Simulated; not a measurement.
## V_C-H (+1) in a 128-atom cell of C (Fd-3m)

Wanted: the geometry of V_C-H at charge +1 in C (Fd-3m), and the states that it brings. We take a cell of 128 host atoms with 1 C taken out and 1 H put in.

Main program and level: unnamed code; plane-wave PAW DFT, PBEsol; relaxation and single points of a defect supercell at fixed charge in a uniform background.

**1. Starting point**

The cell holds 128 atoms: 127 C and 1 H. Its edges and angles: a = 10.052 Å, b = 10.052 Å, c = 10.052 Å, α = 60.0°, β = 60.0°, γ = 60.0°. It derives from C (space group Fd-3m). Nearest the centre at fractional (0.500, 0.500, 0.500): H128 at 0.44 Å, C85 at 1.54 Å, C54 at 1.54 Å, C84 at 1.54 Å, C78 at 1.54 Å, C53 at 2.51 Å, C55 at 2.51 Å, C83 at 2.51 Å. The cell carries charge +1.

Known beforehand: the electronic dielectric constant, 5.87, and the static one, 5.87, from a response run on this crystal (DFPT, PBEsol) at that run's own cell.

The cell's shortest repeat is 10.1 Å.

The run is spin-polarised, with the moment locked to 2 μB.

**2. Relaxing the atoms, PBEsol**

Each atom starts 0.05 Å or so off its site in a random direction: a symmetric start keeps its symmetry, and would miss off-centre moves and Jahn–Teller distortions. Forces are taken at one point at (¼, ¼, ¼). The cell holds 1 electron fewer than the neutral one, with a uniform background that keeps it neutral on the whole. The moment is locked at 2 μB to get this spin state; other moments, where tried, are runs of their own.

Contents of qp1_M2.relax/input.yaml:

```yaml
crystal:
  lattice:
    - [0.0, 7.10752372, 7.10752372]
    - [7.10752372, 0.0, 7.10752372]
    - [7.10752372, 7.10752372, 0.0]
  atoms:
    - { symbol: C, position: [0.0, 0.0, 0.0] }
    - { symbol: C, position: [0.0625, 0.0625, 0.0625] }
[... 19 atom lines left out ...]
    - { symbol: C, position: [0.0625, 0.5625, 0.5625] }
[... 1 atom line left out ...]
    - { symbol: C, position: [0.0625, 0.5625, 0.8125] }
[... 21 atom lines left out ...]
    - { symbol: C, position: [0.3125, 0.3125, 0.5625] }
    - { symbol: C, position: [0.25, 0.25, 0.75] }
    - { symbol: C, position: [0.3125, 0.3125, 0.8125] }
[... 3 atom lines left out ...]
    - { symbol: C, position: [0.3125, 0.5625, 0.3125] }
    - { symbol: C, position: [0.25, 0.5, 0.5] }
    - { symbol: C, position: [0.3125, 0.5625, 0.5625] }
    - { symbol: C, position: [0.25, 0.5, 0.75] }
    - { symbol: C, position: [0.3125, 0.5625, 0.8125] }
[... 2 atom lines left out ...]
    - { symbol: C, position: [0.25, 0.75, 0.25] }
    - { symbol: C, position: [0.3125, 0.8125, 0.3125] }
    - { symbol: C, position: [0.25, 0.75, 0.5] }
    - { symbol: C, position: [0.3125, 0.8125, 0.5625] }
    - { symbol: C, position: [0.25, 0.75, 0.75] }
[... 6 atom lines left out ...]
    - { symbol: C, position: [0.5625, 0.0625, 0.5625] }
[... 1 atom line left out ...]
    - { symbol: C, position: [0.5625, 0.0625, 0.8125] }
[... 3 atom lines left out ...]
    - { symbol: C, position: [0.5625, 0.3125, 0.3125] }
    - { symbol: C, position: [0.5, 0.25, 0.5] }
    - { symbol: C, position: [0.5625, 0.3125, 0.5625] }
    - { symbol: C, position: [0.5, 0.25, 0.75] }
    - { symbol: C, position: [0.5625, 0.3125, 0.8125] }
[... 1 atom line left out ...]
    - { symbol: C, position: [0.5625, 0.5625, 0.0625] }
    - { symbol: C, position: [0.5, 0.5, 0.25] }
    - { symbol: C, position: [0.5625, 0.5625, 0.3125] }
    - { symbol: C, position: [0.5625, 0.5625, 0.5625] }
    - { symbol: C, position: [0.5, 0.5, 0.75] }
    - { symbol: C, position: [0.5625, 0.5625, 0.8125] }
[... 1 atom line left out ...]
    - { symbol: C, position: [0.5625, 0.8125, 0.0625] }
    - { symbol: C, position: [0.5, 0.75, 0.25] }
    - { symbol: C, position: [0.5625, 0.8125, 0.3125] }
    - { symbol: C, position: [0.5, 0.75, 0.5] }
    - { symbol: C, position: [0.5625, 0.8125, 0.5625] }
[... 7 atom lines left out ...]
    - { symbol: C, position: [0.8125, 0.0625, 0.5625] }
[... 4 atom lines left out ...]
    - { symbol: C, position: [0.75, 0.25, 0.25] }
    - { symbol: C, position: [0.8125, 0.3125, 0.3125] }
    - { symbol: C, position: [0.75, 0.25, 0.5] }
    - { symbol: C, position: [0.8125, 0.3125, 0.5625] }
    - { symbol: C, position: [0.75, 0.25, 0.75] }
[... 2 atom lines left out ...]
    - { symbol: C, position: [0.8125, 0.5625, 0.0625] }
    - { symbol: C, position: [0.75, 0.5, 0.25] }
    - { symbol: C, position: [0.8125, 0.5625, 0.3125] }
    - { symbol: C, position: [0.75, 0.5, 0.5] }
[... 5 atom lines left out ...]
    - { symbol: C, position: [0.75, 0.75, 0.25] }
[... 5 atom lines left out ...]
    - { symbol: H, position: [0.446296, 0.517901, 0.517901] }
  host:
    repeats: [4, 4, 4]
    atoms:
      - { symbol: C, position: [0.0, 0.0, 0.0] }
      - { symbol: C, position: [0.25, 0.25, 0.25] }
total_charge: 1
basis:
  ecutwfc: 420
  xc_grid: 2
hamiltonian:
  xc: pbesol
  pseudopotentials: { kind: paw, paw: { folder: soft_1 }, xc_functional: pbe }
kpoints:
  mp_grid: { grid: [1, 1, 1], shift: [0.25, 0.25, 0.25] }
magnetization:
  spin_polarized: true
  initial_magnetization: 2
  spin_locking: { lock_magnetization: hard }
scf:
  occupations: { method: fixed }
  max_iter: 80
output:
  forces: true
  charged_corrections:
    epsilon: 5.87
    static_epsilon: 5.87
    defect_position: [0.5, 0.5, 0.5]
relax:
  f_tol: 0.02
  max_steps: 80
  random_displacement: { amplitude: 0.05, seed: 9204 }
checkpoint:
  write: "../qp1_M2.relax.run"
  compress: false
  write_wavefunctions: true
  write_every: 100000
```

Started as:

```sh
$ dft run input.yaml --threads 4 --pin off --max-ram 15073MiB --backend cpu --events-out ev --progress --plain --runs-dir out
```

Numbers of over 12 decimals in the logs are rounded to 6 here.

The program printed:

```text
[... repeated set-up lines and file paths are left out, and long positions are rounded to six places ...]
Engine: dft, aarch64-unknown-linux-gnu
Pseudopotentials: kind: paw
Pseudopotential: C, paw, valence charge 4, recommended cutoff 420 eV (normal), soft_1/C.paw
Pseudopotential: H, paw, valence charge 1, recommended cutoff 420 eV (normal), soft_1/H.paw
Functional definition: PBEsol
  exchange = pbesol_x
  correlation = pbesol_c
Crystal: 128 atoms, lattice volume = 718.100 Å³
Basis set: ecut = 420 eV, 14163 PW (Γ), exchange–correlation on 144×144×144 points (8 copies of the dense FFT grid, shifted against one another)
Bands: 383, of which v1, the nominal top of the filled ones, is band 254 counted from 1 (253 counted from 0)
Symmetry: 1 space group operations
k-points: 1
Non-local potential: C, projectors of the file, l = 0: 2, l = 1: 2, l = 2: 1
Non-local potential: H, projectors of the file, l = 0: 2, l = 1: 1
PAW form: soft (Blöchl's): semilocal exchange-correlation on the pseudo side does not see the compensation charge
PAW frozen core: C, regenerated for the run's functional, and the local potential with it (the file was generated under x = pbe(κ = 0.804, μ = 0.219515), c = pbe(β = 0.066725))
PAW one-centre angular grid: C, 110 points (default); XC on 64 Gauss nodes
PAW one-centre angular grid: H, 110 points (default); XC on 64 Gauss nodes
Initial density: superposition of atomic densities (chi_scale 0.1, normalization cell)
Starting moments: Σ|m| = 2 μB on 128 of 128 sites
Initial wavefunctions: pseudopotential atomic-orbital guess
Functional: x = pbesol(κ = 0.804, μ = 0.123457), c = pbesol(β = 0.046)
SCF iter   1: F=—  HF=-31376.743381 eV  |F-HF|=—  |Δ(HF+E_count)|=         —  Δρ=7.06e-2 (↑7.05e-2 ↓7.06e-2)  dr2=9.96e1  dr2_m=4.44e-1  M=2.000 μB ∫|m|=2.003 μB  β_m=0.30  ethr=3.10e-3  ⟨swp⟩=5.0  Hψ=2590  notcnv=0  defer=248
preconditioner: auto → Resta (q_TF=auto, 2.575 Å⁻¹)  ε∞=4.3  [insulator: Δε(μ)=0.070 eV  Ē_g=17.183 eV  n_scr=180 (ndim 8)  ℏωp=31.2 eV  f_vac=0.000  ε∞_Penn≈4.3]
spin=Collinear: Resta preconditioning applied to the charge; magnetization (m = ρ↑ − ρ↓) channel mixes plain (no charge-response kernel on spin).
SCF iter   2: F=—  HF=-31358.859251 eV  |F-HF|=—  |Δ(HF+E_count)|=    1.79e1  Δρ=5.16e-2 (↑5.16e-2 ↓5.09e-2)  dr2=5.35e1  dr2_m=2.58e-1  M=2.000 μB ∫|m|=2.009 μB  β_m=0.65  ethr=3.10e-3  ⟨swp⟩=3.0  Hψ=1302  notcnv=0  defer=246
SCF iter   3: F=—  HF=-31343.951466 eV  |F-HF|=—  |Δ(HF+E_count)|=    1.49e1  Δρ=2.96e-2 (↑2.96e-2 ↓1.96e-2)  dr2=2.64e1  dr2_m=2.97e-1  M=2.000 μB ∫|m|=2.159 μB  β_m=0.52  ethr=3.10e-3  ⟨swp⟩=3.5  Hψ=1067  notcnv=0  defer=251
SCF iter   4: F=—  HF=-31339.362287 eV  |F-HF|=—  |Δ(HF+E_count)|=    4.59e0  Δρ=1.76e-2 (↑1.76e-2 ↓6.27e-3)  dr2=5.88e0  dr2_m=2.66e-1  M=2.000 μB ∫|m|=2.087 μB  β_m=0.61  ethr=3.10e-3  ⟨swp⟩=3.0  Hψ=801  notcnv=0  defer=249
SCF iter   5: F=—  HF=-31338.729321 eV  |F-HF|=—  |Δ(HF+E_count)|=   6.33e-1  Δρ=3.26e-3 (↑3.26e-3 ↓3.09e-3)  dr2=6.41e-2  dr2_m=3.52e-2  M=2.000 μB ∫|m|=2.133 μB  β_m=0.79  ethr=1.16e-3  ⟨swp⟩=3.0  Hψ=581  notcnv=0  defer=254
SCF iter   6: F=—  HF=-31338.861671 eV  |F-HF|=—  |Δ(HF+E_count)|=   1.32e-1  Δρ=6.58e-3 (↑6.58e-3 ↓1.03e-3)  dr2=4.35e-1  dr2_m=8.46e-2  M=2.000 μB ∫|m|=2.160 μB  β_m=0.79  ethr=1.26e-5  ⟨swp⟩=3.0  Hψ=1266  notcnv=0  defer=254
SCF iter   7: F=—  HF=-31338.889764 eV  |F-HF|=—  |Δ(HF+E_count)|=   2.81e-2  Δρ=3.32e-3 (↑3.32e-3 ↓5.97e-4)  dr2=1.30e-1  dr2_m=1.93e-2  M=2.000 μB ∫|m|=2.163 μB  β_m=0.80  ethr=1.26e-5  ⟨swp⟩=4.0  Hψ=1022  notcnv=0  defer=254
SCF iter   8: F=—  HF=-31338.892402 eV  |F-HF|=—  |Δ(HF+E_count)|=   2.64e-3  Δρ=2.30e-3 (↑2.30e-3 ↓5.29e-4)  dr2=5.91e-2  dr2_m=9.77e-3  M=2.000 μB ∫|m|=2.155 μB  β_m=0.90  ethr=1.26e-5  ⟨swp⟩=3.0  Hψ=796  notcnv=0  defer=254
SCF iter   9: F=—  HF=-31338.891767 eV  |F-HF|=—  |Δ(HF+E_count)|=   6.35e-4  Δρ=4.27e-4 (↑3.71e-4 ↓4.27e-4)  dr2=6.06e-4  dr2_m=9.40e-4  M=2.000 μB ∫|m|=2.148 μB  β_m=0.95  ethr=1.16e-5  ⟨swp⟩=3.0  Hψ=875  notcnv=0  defer=254
SCF iter  10: F=—  HF=-31338.892498 eV  |F-HF|=—  |Δ(HF+E_count)|=   7.31e-4  Δρ=2.87e-4 (↑2.87e-4 ↓2.08e-4)  dr2=8.14e-4  dr2_m=3.04e-4  M=2.000 μB ∫|m|=2.150 μB  β_m=0.98  ethr=1.19e-7  ⟨swp⟩=3.0  Hψ=1290  notcnv=0  defer=254
SCF iter  11: F=—  HF=-31338.892937 eV  |F-HF|=—  |Δ(HF+E_count)|=   4.39e-4  Δρ=2.24e-4 (↑2.24e-4 ↓8.37e-5)  dr2=8.74e-4  dr2_m=4.97e-5  M=2.000 μB ∫|m|=2.165 μB  β_m=0.92  ethr=1.19e-7  ⟨swp⟩=3.0  Hψ=1028  notcnv=0  defer=254
SCF iter  12: F=—  HF=-31338.892832 eV  |F-HF|=—  |Δ(HF+E_count)|=   1.05e-4  Δρ=5.16e-5 (↑5.16e-5 ↓3.81e-5)  dr2=9.51e-5  dr2_m=1.84e-6  M=2.000 μB ∫|m|=2.168 μB  β_m=0.91  ethr=1.19e-7  ⟨swp⟩=2.0  Hψ=923  notcnv=0  defer=254
SCF iter  13: F=—  HF=-31338.892818 eV  |F-HF|=—  |Δ(HF+E_count)|=   1.36e-5  Δρ=2.53e-5 (↑2.53e-5 ↓1.39e-5)  dr2=9.34e-6  dr2_m=1.30e-6  M=2.000 μB ∫|m|=2.167 μB  β_m=0.86  ethr=1.97e-9  ⟨swp⟩=2.0  Hψ=2207  notcnv=0
SCF iter  14: F=-31338.892818 eV  HF=-31338.892818 eV  |F-HF|=1.13e-7  |Δ(HF+E_count)|=   3.67e-8  Δρ=5.66e-6 (↑5.66e-6 ↓2.88e-6)  dr2=2.44e-7  dr2_m=8.17e-8  M=2.000 μB ∫|m|=2.168 μB  ethr=1.84e-9  ⟨swp⟩=4.0  Hψ=1605  notcnv=0
SCF 1 converged in 14 iterations: F = -31338.892818 eV  dr2 = 2.44e-7
  greatest PAW one-centre occupation: 0.678 electrons in one spin orbital (limit 2), on the C atom at site 84 (counted from 0), in its partial waves of l = 0
relax step   1: F+E_penalty+E_count = -31338.89281782 eV  Δ(F+E_penalty+E_count) = +0.000e0 eV  max|allowed force component| = 4.404e0 eV/Å  Δτ_max = 0.0000 Å  (14 SCF iters, dr2 threshold 1.00e-5 eV, accepted)
[... the SCF cycles and remarks between the steps are left out from here to the last step ...]
relax step   2: F+E_penalty+E_count = -31345.23946582 eV  Δ(F+E_penalty+E_count) = -6.347e0 eV  max|allowed force component| = 1.828e0 eV/Å  Δτ_max = 0.1361 Å  (8 SCF iters, dr2 threshold 1.00e-4 eV, accepted)
relax step   3: F+E_penalty+E_count = -31346.76801410 eV  Δ(F+E_penalty+E_count) = -1.529e0 eV  max|allowed force component| = 3.450e-1 eV/Å  Δτ_max = 0.1250 Å  (8 SCF iters, dr2 threshold 1.00e-4 eV, accepted)
relax step   4: F+E_penalty+E_count = -31346.77644926 eV  Δ(F+E_penalty+E_count) = -8.435e-3 eV  max|allowed force component| = 2.788e-1 eV/Å  Δτ_max = 0.0684 Å  (8 SCF iters, dr2 threshold 7.44e-6 eV, accepted)
relax step   5: F+E_penalty+E_count = -31346.77054248 eV  Δ(F+E_penalty+E_count) = +5.907e-3 eV  max|allowed force component| = 2.874e-1 eV/Å  Δτ_max = 0.1097 Å  (9 SCF iters, dr2 threshold 4.86e-6 eV, rejected (line search))
relax step   6: F+E_penalty+E_count = -31346.80879869 eV  Δ(F+E_penalty+E_count) = -3.235e-2 eV  max|allowed force component| = 8.463e-2 eV/Å  Δτ_max = 0.0527 Å  (10 SCF iters, accepted)
relax step   7: F+E_penalty+E_count = -31346.80839704 eV  Δ(F+E_penalty+E_count) = +4.016e-4 eV  max|allowed force component| = 1.419e-1 eV/Å  Δτ_max = 0.0247 Å  (9 SCF iters, dr2 threshold 6.60e-7 eV, rejected (line search))
relax step   8: F+E_penalty+E_count = -31346.80959028 eV  Δ(F+E_penalty+E_count) = -7.916e-4 eV  max|allowed force component| = 4.414e-2 eV/Å  Δτ_max = 0.0123 Å  (9 SCF iters, accepted)
SCF iter   1: F=—  HF=-31346.810602 eV  |F-HF|=—  |Δ(HF+E_count)|=         —  Δρ=1.43e-4 (↑1.22e-4 ↓1.43e-4)  dr2=2.83e-4  dr2_m=1.34e-5  M=2.000 μB ∫|m|=2.196 μB  β_m=0.30  ethr=1.22e-6  ⟨swp⟩=5.0  Hψ=1432  notcnv=0  defer=254
SCF iter   2: F=—  HF=-31346.810573 eV  |F-HF|=—  |Δ(HF+E_count)|=   2.85e-5  Δρ=9.64e-5 (↑8.49e-5 ↓9.64e-5)  dr2=1.13e-4  dr2_m=6.67e-6  M=2.000 μB ∫|m|=2.196 μB  β_m=0.57  ethr=5.56e-8  ⟨swp⟩=2.0  Hψ=830  notcnv=0  defer=243
SCF iter   3: F=—  HF=-31346.810550 eV  |F-HF|=—  |Δ(HF+E_count)|=   2.30e-5  Δρ=1.93e-5 (↑1.93e-5 ↓1.70e-5)  dr2=5.51e-6  dr2_m=4.59e-7  M=2.000 μB ∫|m|=2.196 μB  β_m=0.62  ethr=2.22e-8  ⟨swp⟩=2.5  Hψ=940  notcnv=0  defer=242
SCF iter   4: F=—  HF=-31346.809841 eV  |F-HF|=—  |Δ(HF+E_count)|=   7.10e-4  Δρ=1.25e-5 (↑1.25e-5 ↓5.82e-6)  dr2=3.59e-6  dr2_m=1.32e-7  M=2.000 μB ∫|m|=2.196 μB  β_m=0.52  ethr=1.08e-9  ⟨swp⟩=2.0  Hψ=1004  notcnv=0  defer=242
SCF iter   5: F=—  HF=-31346.809840 eV  |F-HF|=—  |Δ(HF+E_count)|=   3.18e-7  Δρ=3.89e-6 (↑3.89e-6 ↓2.13e-6)  dr2=1.92e-7  dr2_m=2.76e-8  M=2.000 μB ∫|m|=2.196 μB  β_m=0.57  ethr=7.07e-10  ⟨swp⟩=2.0  Hψ=651  notcnv=0  defer=242
iter 6 did not close the SCF: its close was put off for a magnetic moment that had not settled (scf_convergence_deferred on its scf_iter line)
SCF iter   6: F=-31346.809840 eV  HF=-31346.809840 eV  |F-HF|=6.51e-10  |Δ(HF+E_count)|=  8.80e-10  Δρ=1.42e-6 (↑1.42e-6 ↓1.10e-6)  dr2=1.63e-8  dr2_m=6.02e-9  M=2.000 μB ∫|m|=2.196 μB  β_m=0.75  ethr=1.97e-11  ⟨swp⟩=3.0  Hψ=1636  notcnv=0
iter 7 did not close the SCF: its close was put off for a magnetic moment that had not settled (scf_convergence_deferred on its scf_iter line)
SCF iter   7: F=-31346.809840 eV  HF=-31346.809840 eV  |F-HF|=2.87e-9  |Δ(HF+E_count)|=   7.85e-9  Δρ=7.84e-7 (↑7.84e-7 ↓2.90e-7)  dr2=5.11e-9  dr2_m=1.61e-9  M=2.000 μB ∫|m|=2.196 μB  β_m=0.88  ethr=3.21e-12  ⟨swp⟩=1.0  Hψ=1787  notcnv=0
SCF iter   8: F=-31346.809840 eV  HF=-31346.809840 eV  |F-HF|=1.10e-9  |Δ(HF+E_count)|=   1.17e-9  Δρ=4.37e-7 (↑4.37e-7 ↓1.08e-7)  dr2=1.70e-9  dr2_m=4.56e-10  M=2.000 μB ∫|m|=2.196 μB  ethr=1.01e-12  ⟨swp⟩=1.0  Hψ=1734  notcnv=0
SCF 9 converged in 8 iterations: F = -31346.809840 eV  dr2 = 1.70e-9
relax step   9: F+E_penalty+E_count = -31346.80984035 eV  Δ(F+E_penalty+E_count) = -2.501e-4 eV  max|allowed force component| = 8.675e-3 eV/Å  Δτ_max = 0.0087 Å  (8 SCF iters, accepted)
NSCF: frozen V_eff on 1 k-points
the band table was solved once a step of the walk had ended and its energy, with any forces and stress, was formed, with the checks that follow a solve (3768 applications of the Hamiltonian). They found nothing against the state; [...]
SCF converged after 8 iterations
Stability checked in part: among states of this total moment the steps that led to this state did not find it unstable. No probe was made; neither looks for a lower state of another moment (fixed_total_moment; see scf.lower_state_search)
Magnetization: 2.0000 μB (255.0000 up, 253.0000 down)
Absolute magnetization: 2.2021 μB (∫|ρ↑−ρ↓|, with the PAW one-centre terms)
Spin contamination: 0.0167 ħ² per cell (⟨S²⟩ above its minimum at these occupations)
Per-site moments (μB) at R_I (Å): [(7.70759984573657e-5, 0.634330), (0.00126554, 0.634414), (0.000119296, 0.634050), [... 125 left out ...]
Free energy (F): -31346.809840 eV
Harris-Foulkes:  -31346.809840 eV  (|F-HF|=1.10e-9)
Internal energy: -31346.809840 eV  (E = F + TS)
E sigma→0 (E₀):  -31346.809840 eV
Fermi energy:    13.976795 (↑ 14.029716, ↓ 13.000428) eV
--- Per-component energies (eV) ---
  E_band       = 2203.255783
  E_kinetic    = 11427.329233
  E_local      = -7146.836253  (includes V_loc(G=0)·N_el)
  E_nonlocal   = 2917.451790
  E_hartree    = 1729.907287
  E_xc         = -6022.992068
  E_vxc        = -7461.577068  (∫ρ·V_xc dr)
  E_paw        = -12202.722543  (= ΣΔE_a)
  E_vpaw       = -992.928126  (= ΣTr[D̂ρ^β])
  E_aug_tail   = 0.001582  (compensation charges beyond the density's cutoff)
  E_ewald      = -22051.628630
  E_core_change = 2.679762  (= ΣΔE_core)
  E_smearing   = -0.000000  (= −TS)
  E_closure    = 0.000000  (closes the sum)
  E_deformation_potential = 21.680979  (in the stress; not in F)
  Σ components = -31346.809840   (vs F -31346.809840, Δ=0.00e0)
--- Forces (eV/Å), atoms counted from 1 ---
  atom   1  C      0.00018255     0.00090528    -0.00025931
  atom   2  C     -0.00072140     0.00014602    -0.00040394
  [... 50 atoms left out ...]
  atom  53  C      0.00187838     0.00066590     0.00194694
  atom  54  C      0.00867526     0.00379356    -0.00033669
  atom  55  C      0.00055755    -0.00112269     0.00088313
  [... 5 atoms left out ...]
  atom  61  C      0.00053466     0.00017251     0.00158916
  [... 15 atoms left out ...]
  atom  77  C      0.00172525     0.00194933     0.00129922
  atom  78  C     -0.00090447    -0.00198127     0.00286167
  atom  79  C      0.00301884    -0.00026199     0.00182180
  [... 4 atoms left out ...]
  atom  84  C     -0.00013166     0.00355692    -0.00496970
  atom  85  C      0.00040719    -0.00288138    -0.00483143
  [... 42 atoms left out ...]
  atom 128  H     -0.00680830     0.00643686     0.00832482
  max |Σ_I F_I| component: 1.74e-5 eV/Å
--- Charged-cell corrections in eV (Makov–Payne, q = +1.000 e, ε = 5.870) ---
  F (periodic)     = -31346.809840  (uncorrected; the corrections below are reported, never added to it)
  E_corr1          = +0.395605  (monopole, q²α_M/2εL)
  F Makov-Payne    = -31346.414235  (F + E_corr1; no measured alignment; for a localised charge, not one spread in a band: unchecked)
  no potential alignment in this run, which stands beside a crystal: run the host's input off dft write-host-input, and read the two finished runs by dft place-levels (neither reads a slab, a wire or a sheet, whose cell leaves a vacuum)
--- Band table (eV) ---
  k-point 0 ↑: bands = ["-8.1534", "-7.2879", "-6.7674", "-6.7392", [... 375 left out ...] "24.3693", "24.3842", "24.4080", "24.4139"]
  k-point 0 ↓: bands = ["-8.1348", "-7.2695", "-6.7456", "-6.7232", [... 375 left out ...] "24.3876", "24.4047", "24.4254", "24.4462"]
--- Relaxed structure (9 steps of the walk, 7 accepted, 0 SCFs on fresh bases) ---
  F+E_penalty+E_count = -31346.80984035 eV   max|allowed force component| = 8.675e-3 eV/Å
  atoms:
    - { symbol: C, position: [0.000255, 3.5452447187013994e-5, -0.000473] }
    - { symbol: C, position: [0.062807, 0.062535, 0.062029] }
    [... 50 atoms left out ...]
    - { symbol: C, position: [0.249260, 0.500551, 0.500058] }
    - { symbol: C, position: [0.300453, 0.566925, 0.566417] }
    - { symbol: C, position: [0.248403, 0.500831, 0.750858] }
    [... 5 atoms left out ...]
    - { symbol: C, position: [0.248403, 0.751353, 0.500336] }
    [... 15 atoms left out ...]
    - { symbol: C, position: [0.500481, 0.251196, 0.498981] }
    - { symbol: C, position: [0.571251, 0.291170, 0.566904] }
    - { symbol: C, position: [0.499829, 0.253604, 0.747061] }
    [... 4 atoms left out ...]
    - { symbol: C, position: [0.571263, 0.567415, 0.290651] }
    - { symbol: C, position: [0.569302, 0.569159, 0.568647] }
    [... 42 atoms left out ...]
    - { symbol: H, position: [0.438276, 0.524048, 0.523614] }
```

The job ended after 4.6 min (4 threads of Arm Neoverse V2, shared host; peak memory 3.2 GiB).

The steps of the relaxation:

```
step  energy less that of the first step (eV)  largest force component (eV/Å)
   1                                   0.0000                          4.4042
   2                                  -6.3466                          1.8284
   3                                  -7.8752                          0.3451
   4                                  -7.8836                          0.2788
   5                                  -7.8777                          0.2874
   6                                  -7.9160                          0.0846
   7                                  -7.9156                          0.1419
   8                                  -7.9168                          0.0441
   9                                  -7.9170                          0.0087
```

Relaxation steps 5, 7 were tried and not accepted.

The atoms that moved most (Å, from the sites as typed, ahead of the random displacement, the mean shift of all atoms taken out):

```
atom      dx      dy      dz  length
 C84  -0.118  -0.092   0.095   0.177
 C78  -0.118   0.095  -0.092   0.177
 C85   0.093   0.093   0.093   0.161
 C54   0.061  -0.057  -0.057   0.101
H128   0.086  -0.015  -0.016   0.089
 C90   0.007   0.022  -0.021   0.031
 C79   0.007  -0.021   0.022   0.031
C113  -0.014  -0.009   0.010   0.020
```

The largest force component ends at 0.0087 eV/Å, within the tolerance of 0.02 eV/Å. The energy fell by 7.92 eV, counted from the randomly displaced start.

The atoms nearest to the centre after the run:

```
atom  distance (Å)
H128         0.510
 C54         1.638
 C85         1.700
 C78         1.714
 C84         1.718
 C79         2.480
 C90         2.485
 C77         2.504
C108         2.505
 C83         2.506
C114         2.507
 C86         2.511
C116         2.512
 C92         2.513
 C53         2.517
 C55         2.525
```

Neighbours of the added atoms: H128: C54 1.13, C85 1.88, C78 1.97 Å.

(Continued in part 2 of 2.)

[Logs are printed without paths, hosts, clocks, repeated set-up lines and the standing remarks that a program may print on its own settings, such as how far it seeks lower states.]

[Hosts, paths, dates, database ids (printed as entryN), source tags and the programs' standing remarks are cut or masked in the printed files.]

[A defect's name tells the site on which it was built; relaxed atoms can leave that site.]

[For some hosts the program warned that the k-mesh of the response run may be too coarse for force constants and the static dielectric constant; such warnings are not shown here.]
